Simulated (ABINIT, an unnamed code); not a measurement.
# Excitons of Li2O (Fm-3m) on ever denser meshes, part 3 of 4

How far does the k mesh set the exciton binding of Li2O (Fm-3m)?

ABINIT 10.8.3.22 (patched build) and the unnamed code; LDA and many-body steps on it, plane waves. Known limits of the many-body steps: not at the basis limit; coarse k mesh; bindings not settled in the k mesh.

So far. Step 7 (Beyond Tamm-Dancoff): The lowest state lies at 6.380 eV, 1.325 eV under the direct gap. Step 9 (Dielectric constant by perturbation theory): The field response gives a mean ε∞ of 2.93, which the model screening below takes as its input.

## 10. Model screening

This step: ABINIT 10.8.3.22 (patched build); Bethe-Salpeter equation on LDA with a scissors shift, plane waves, norm-conserving pseudopotentials.

Input file run.abi:

```
acell 3*1.0 Angstrom
rprim 
  -0.000000000000 2.305000000000 2.305000000000
  2.305000000000 0.000000000000 2.305000000000
  2.305000000000 2.305000000000 -0.000000000000
ntypat 2
znucl 3 8
natom 3
typat 1 1 2
xred 
  0.250000000000 0.250000000000 0.250000000000
  0.750000000000 0.750000000000 0.750000000000
  0.000000000000 0.000000000000 0.000000000000
pp_dirpath "pseudos"
pseudos "Li.upf, O.upf"
ecut 36
ngkpt 4 4 4
nshiftk 1
shiftk 0 0 0
kptopt 1
chksymbreak 0
istwfk *1
occopt 1
irdwfk 1
optdriver 99
bs_calctype 1
mbpt_sciss 2.399 eV
bs_loband 4
nband 8
bs_exchange_term 1
bs_coulomb_term 21
bs_coupling 0
bs_algorithm 2
bs_freq_mesh 0 14 0.1 eV
zcut 0.15 eV
ecuteps 4
ecutwfn 18
inclvkb 2
mdf_epsinf 2.93
irdden 1
bs_haydock_niter 300
bs_haydock_tol -0.02 0
indata_prefix "in"
outdata_prefix "out"
tmpdata_prefix "tmp"
```

Command:

```bash
abinit run.abi > log
```

Numbers of over 12 decimals in the logs are rounded to 6 here.

The program printed:

```text
.Version 10.8.3.22 of ABINIT. v10.8.2 released Aug 2026.

 Symmetries : space group Fm -3 m (#225); Bravais cF (face-center cubic)
[... echo of the input left out ...]
== DATASET  1 ==================================================================
-   mpi_nproc: 1, omp_nthreads: -1 (-1 if OMP is not activated)

--- !DatasetInfo
iteration_state: {dtset: 1, }
dimensions: {natom: 3, nkpt: 8, mband: 8, nsppol: 1, nspinor: 1, nspden: 1, mpw: 620, }
cutoff_energies: {ecut:  18.0, pawecutdg:  -1.0, }
[...]
0.1000   2.3864   0.0007   2.0623   0.0003   2.3215   0.0006
   0.2000   2.3871   0.0014   2.0626   0.0006   2.3221   0.0012
[...]
0.8000   2.4017   0.0059   2.0688   0.0025   2.3345   0.0050
   0.9000   2.4058   0.0067   2.0706   0.0028   2.3381   0.0057

== END DATASET(S) ==============================================================
================================================================================

 -outvars: echo values of variables after computation  --------
           etotal      0.0000000000E+00
            nband           8
             nkpt           8
          spgroup         225
 [... the other variables as echoed above ...]

 Calculation completed.
```

This step gave:

```
direct gap of the transition levels : 7.705 eV
transitions in the window           : 384
Coulomb term of one mesh cell       : 1.203 eV
```

## 11. Empty states on the mesh, 6×6×6 mesh, 21 bands

This step: DFT, LDA, plane waves, norm-conserving pseudopotentials.

Input file run.abi:

```
acell 3*1.0 Angstrom
rprim 
  -0.000000000000 2.305000000000 2.305000000000
  2.305000000000 0.000000000000 2.305000000000
  2.305000000000 2.305000000000 -0.000000000000
ntypat 2
znucl 3 8
natom 3
typat 1 1 2
xred 
  0.250000000000 0.250000000000 0.250000000000
  0.750000000000 0.750000000000 0.750000000000
  0.000000000000 0.000000000000 0.000000000000
pp_dirpath "pseudos"
pseudos "Li.upf, O.upf"
ecut 36
ngkpt 6 6 6
nshiftk 1
shiftk 0.11 0.21 0.31
kptopt 3
chksymbreak 0
iscf -2
irdden 1
istwfk *1
nband 21
nbdbuf 4
tolwfr 1e-09
nstep 60
prtvol 0
indata_prefix "in"
outdata_prefix "out"
tmpdata_prefix "tmp"
```

Command:

```bash
abinit run.abi > log
```

The program printed:

```text
.Version 10.8.3.22 of ABINIT. v10.8.2 released Aug 2026.

 Symmetries : space group Fm -3 m (#225); Bravais cF (face-center cubic)
[... echo of the input left out ...]
== DATASET  1 ==================================================================
-   mpi_nproc: 1, omp_nthreads: -1 (-1 if OMP is not activated)

--- !DatasetInfo
iteration_state: {dtset: 1, }
dimensions: {natom: 3, nkpt: 216, mband: 21, nsppol: 1, nspinor: 1, nspden: 1, mpw: 1724, }
cutoff_energies: {ecut:  36.0, pawecutdg:  -1.0, }
[...]
-1.51671   -1.50306   -0.53242    0.01893    0.02025    0.02083    0.21815    0.45011
   0.45022    0.45114    0.69325    0.71156    0.71653    0.80837    0.82417    1.02076
   1.03504    1.03629    1.06252    1.20317    1.71252
 prteigrs : prtvol=0 or 1, do not print more k-points.

== END DATASET(S) ==============================================================
================================================================================

 -outvars: echo values of variables after computation  --------
            nband          21
             nkpt         216
          spgroup         225
 [... the other variables as echoed above ...]

 Calculation completed.
```

Numbers from this step:

```yaml
gap: 4.909 eV
k_of_the_valence_top: 0.0183, 0.035, 0.0517
k_of_the_conduction_bottom: 0.0183, -0.465, -0.4483
least_direct_gap: 5.369 eV
k_points_computed: 216
lowest_point_of_the_top_converged_band_above_the_valence_top: 26.77 eV
```

On this mesh the gap is 4.909 eV.

## 12. Denser, shifted k mesh (6×6×6)

This step: Bethe-Salpeter equation on LDA with a scissors shift, plane waves, norm-conserving pseudopotentials.

Changes to run.abi since step 11:

```diff
@@ -21,10 +21,23 @@
 chksymbreak 0
-iscf -2
+istwfk *1
+occopt 1
+irdwfk 1
+optdriver 99
+bs_calctype 1
+mbpt_sciss 2.399 eV
+bs_loband 4
+nband 8
+bs_exchange_term 1
+bs_coulomb_term 21
+bs_coupling 0
+bs_algorithm 2
+bs_freq_mesh 0 14 0.1 eV
+zcut 0.15 eV
+ecuteps 3
+ecutwfn 18
+inclvkb 2
+mdf_epsinf 2.93
 irdden 1
-istwfk *1
-nband 21
-nbdbuf 4
-tolwfr 1e-09
-nstep 60
-prtvol 0
+bs_haydock_niter 300
+bs_haydock_tol -0.02 0
 indata_prefix "in"
```

Command:

```bash
abinit run.abi > log
```

The program printed:

```text
.Version 10.8.3.22 of ABINIT. v10.8.2 released Aug 2026.

 Symmetries : space group Fm -3 m (#225); Bravais cF (face-center cubic)
[... echo of the input left out ...]
== DATASET  1 ==================================================================
-   mpi_nproc: 1, omp_nthreads: -1 (-1 if OMP is not activated)

--- !DatasetInfo
iteration_state: {dtset: 1, }
dimensions: {natom: 3, nkpt: 216, mband: 8, nsppol: 1, nspinor: 1, nspden: 1, mpw: 611, }
cutoff_energies: {ecut:  18.0, pawecutdg:  -1.0, }
[...]
0.1000   2.3560   0.0007   2.0447   0.0003   2.3559   0.0007
   0.2000   2.3566   0.0013   2.0450   0.0006   2.3565   0.0013
[...]
0.8000   2.3701   0.0055   2.0508   0.0024   2.3697   0.0053
   0.9000   2.3740   0.0062   2.0525   0.0027   2.3735   0.0060

== END DATASET(S) ==============================================================
================================================================================

 -outvars: echo values of variables after computation  --------
           etotal      0.0000000000E+00
            nband           8
             nkpt         216
          spgroup         225
 [... the other variables as echoed above ...]

 Calculation completed.
```

Numbers from this step:

```yaml
direct_gap_of_the_transition_levels: 7.768 eV
transitions_in_the_window: 1296
coulomb_term_of_one_mesh_cell: 0.8023 eV
```

The ε₂ has structure finer than the step of the table below, so its rows give means over 0.25 eV, whole bins alone (the curve runs from 0 to 13.9 eV). Peaks (eV: height): BSE 6.700: 8.01, 7.800: 7.50, 11.600: 3.02; no electron-hole interaction 9.700: 4.95, 10.800: 4.09; Kohn-Sham, no shift 7.300: 4.95, 8.400: 4.09, 11.400: 2.91.

Mean over the three Cartesian directions of q; broadening 0.15 eV; transition window only. Limits: finite bands, cutoff and mesh; exciton not shown settled in the k mesh. ε₂ against photon energy; means over each step:

```
photon energy (eV)      BSE  no electron-hole interaction  Kohn-Sham, no shift
              0.25  0.00165                        7.5e-4              0.00167
              0.50  0.00330                       0.00149              0.00338
              0.75  0.00498                       0.00222              0.00510
              1.00  0.00677                       0.00299              0.00693
              1.25  0.00863                       0.00375              0.00882
              1.50   0.0106                       0.00456               0.0109
              1.75   0.0128                       0.00540               0.0131
              2.00   0.0151                       0.00630               0.0156
              2.25   0.0178                       0.00727               0.0184
              2.50   0.0207                       0.00829               0.0215
              2.75   0.0240                       0.00937               0.0251
              3.00   0.0279                        0.0106               0.0293
              3.25   0.0324                        0.0119               0.0344
              3.50   0.0378                        0.0133               0.0405
              3.75   0.0442                        0.0149               0.0482
              4.00   0.0522                        0.0167               0.0581
              4.25   0.0622                        0.0187               0.0714
              4.50   0.0751                        0.0210               0.0907
              4.75   0.0923                        0.0236                0.122
              5.00    0.116                        0.0267                0.189
              5.25    0.151                        0.0303                0.399
              5.50    0.204                        0.0346                0.553
              5.75    0.296                        0.0398                0.775
              6.00    0.482                        0.0464                 1.38
              6.25    0.968                        0.0547                 2.33
              6.50     3.07                        0.0656                 2.89
              6.75     6.89                        0.0808                 3.63
              7.00     4.22                         0.104                 4.34
              7.25     4.68                         0.144                 4.76
              7.50     4.68                         0.249                 4.37
              7.75     6.57                         0.506                 3.72
              8.00     4.74                         0.579                 3.48
              8.25     3.41                          1.00                 3.84
              8.50     2.56                          1.71                 3.94
              8.75     2.29                          2.67                 3.13
              9.00     1.80                          3.09                 1.88
              9.25     1.62                          3.99                0.941
              9.50     1.60                          4.55                0.606
              9.75     1.50                          4.72                0.464
             10.00     1.14                          4.09                0.487
             10.25    0.772                          3.53                0.744
             10.50    0.557                          3.59                 1.32
             10.75    0.416                          3.98                 2.16
             11.00    0.463                          3.71                 2.20
             11.25    0.703                          2.63                 2.71
             11.50     1.99                          1.43                 2.71
             11.75     2.32                         0.761                 2.24
             12.00     1.25                         0.530                 1.65
             12.25    0.869                         0.456                 1.31
             12.50    0.698                         0.555                 1.05
             12.75    0.961                         0.917                0.794
             13.00     1.08                          1.72                0.610
             13.25    0.950                          2.21                0.539
             13.50    0.870                          2.35                0.394
             13.75    0.687                          2.83                0.258
```

## 13. Empty states on the mesh, 8×8×8 mesh, 21 bands

This step: DFT, LDA, plane waves, norm-conserving pseudopotentials.

Input file run.abi:

```
acell 3*1.0 Angstrom
rprim 
  -0.000000000000 2.305000000000 2.305000000000
  2.305000000000 0.000000000000 2.305000000000
  2.305000000000 2.305000000000 -0.000000000000
ntypat 2
znucl 3 8
natom 3
typat 1 1 2
xred 
  0.250000000000 0.250000000000 0.250000000000
  0.750000000000 0.750000000000 0.750000000000
  0.000000000000 0.000000000000 0.000000000000
pp_dirpath "pseudos"
pseudos "Li.upf, O.upf"
ecut 36
ngkpt 8 8 8
nshiftk 1
shiftk 0.11 0.21 0.31
kptopt 3
chksymbreak 0
iscf -2
irdden 1
istwfk *1
nband 21
nbdbuf 4
tolwfr 1e-09
nstep 60
prtvol 0
indata_prefix "in"
outdata_prefix "out"
tmpdata_prefix "tmp"
```

Command:

```bash
abinit run.abi > log
```

The program printed:

```text
.Version 10.8.3.22 of ABINIT. v10.8.2 released Aug 2026.

 Symmetries : space group Fm -3 m (#225); Bravais cF (face-center cubic)
[... echo of the input left out ...]
== DATASET  1 ==================================================================
-   mpi_nproc: 1, omp_nthreads: -1 (-1 if OMP is not activated)

--- !DatasetInfo
iteration_state: {dtset: 1, }
dimensions: {natom: 3, nkpt: 512, mband: 21, nsppol: 1, nspinor: 1, nspden: 1, mpw: 1725, }
cutoff_energies: {ecut:  36.0, pawecutdg:  -1.0, }
[...]
-1.51675   -1.50303   -0.53248    0.01989    0.02064    0.02097    0.21729    0.44989
   0.44995    0.45047    0.70086    0.71209    0.71493    0.80599    0.81584    1.02511
   1.03548    1.03617    1.05719    1.20394    1.71616
 prteigrs : prtvol=0 or 1, do not print more k-points.

== END DATASET(S) ==============================================================
================================================================================

 -outvars: echo values of variables after computation  --------
            nband          21
             nkpt         512
          spgroup         225
 [... the other variables as echoed above ...]

 Calculation completed.
```

Numbers from this step:

- gap: 4.879 eV
- k of the valence top: 0.0138, 0.0263, 0.0388
- k of the conduction bottom: 0.0138, -0.4737, -0.4612
- least direct gap: 5.342 eV
- k points computed: 512
- lowest point of the top converged band, above the valence top: 26.74 eV

On this mesh the gap is 4.879 eV.

## 14. Denser, shifted k mesh (8×8×8)

This step: Bethe-Salpeter equation on LDA with a scissors shift, plane waves, norm-conserving pseudopotentials.

Changes to run.abi since step 13:

```diff
@@ -21,10 +21,23 @@
 chksymbreak 0
-iscf -2
+istwfk *1
+occopt 1
+irdwfk 1
+optdriver 99
+bs_calctype 1
+mbpt_sciss 2.399 eV
+bs_loband 4
+nband 8
+bs_exchange_term 1
+bs_coulomb_term 21
+bs_coupling 0
+bs_algorithm 2
+bs_freq_mesh 0 14 0.1 eV
+zcut 0.15 eV
+ecuteps 3
+ecutwfn 18
+inclvkb 2
+mdf_epsinf 2.93
 irdden 1
-istwfk *1
-nband 21
-nbdbuf 4
-tolwfr 1e-09
-nstep 60
-prtvol 0
+bs_haydock_niter 300
+bs_haydock_tol -0.02 0
 indata_prefix "in"
```

Command:

```bash
abinit run.abi > log
```

The program printed:

```text
.Version 10.8.3.22 of ABINIT. v10.8.2 released Aug 2026.

 Symmetries : space group Fm -3 m (#225); Bravais cF (face-center cubic)
[... echo of the input left out ...]
== DATASET  1 ==================================================================
-   mpi_nproc: 1, omp_nthreads: -1 (-1 if OMP is not activated)

--- !DatasetInfo
iteration_state: {dtset: 1, }
dimensions: {natom: 3, nkpt: 512, mband: 8, nsppol: 1, nspinor: 1, nspden: 1, mpw: 612, }
cutoff_energies: {ecut:  18.0, pawecutdg:  -1.0, }
[...]
0.1000   2.3566   0.0007   2.0454   0.0003   2.3558   0.0007
   0.2000   2.3573   0.0013   2.0457   0.0006   2.3564   0.0013
[...]
0.8000   2.3707   0.0054   2.0516   0.0023   2.3696   0.0053
   0.9000   2.3745   0.0062   2.0532   0.0027   2.3733   0.0060

== END DATASET(S) ==============================================================
================================================================================

 -outvars: echo values of variables after computation  --------
           etotal      0.0000000000E+00
            nband           8
             nkpt         512
          spgroup         225
 [... the other variables as echoed above ...]

 Calculation completed.
```

Numbers from this step:

```
direct gap of the transition levels : 7.741 eV
transitions in the window           : 3072
Coulomb term of one mesh cell       : 0.6017 eV
```

(Part 3 of 4 ends here.)

[Paths, hosts, dates, memory and timing lines, banners, echoed tables and standing remarks are left out of the program output.]

[Logs are printed without paths, hosts, clocks, repeated set-up lines and the standing remarks that a program may print on its own settings, such as how far it seeks lower states.]

[Runs of the session that timed out or met a known fault of the program may be left out.]

[Hosts, paths, dates, database ids (printed as entryN), source tags and the programs' standing remarks are cut or masked in the printed files.]

[G0W0 gaps are taken among the corrected bands and points alone; a level outside them can change the order at an edge.]

[Where the unnamed code stands beside ABINIT at settings called matched, ABINIT's density can come from a denser mesh and the files from another edition; pairs whose starting gaps differed by over 0.03 eV were left out, so agreement reads better than it is.]
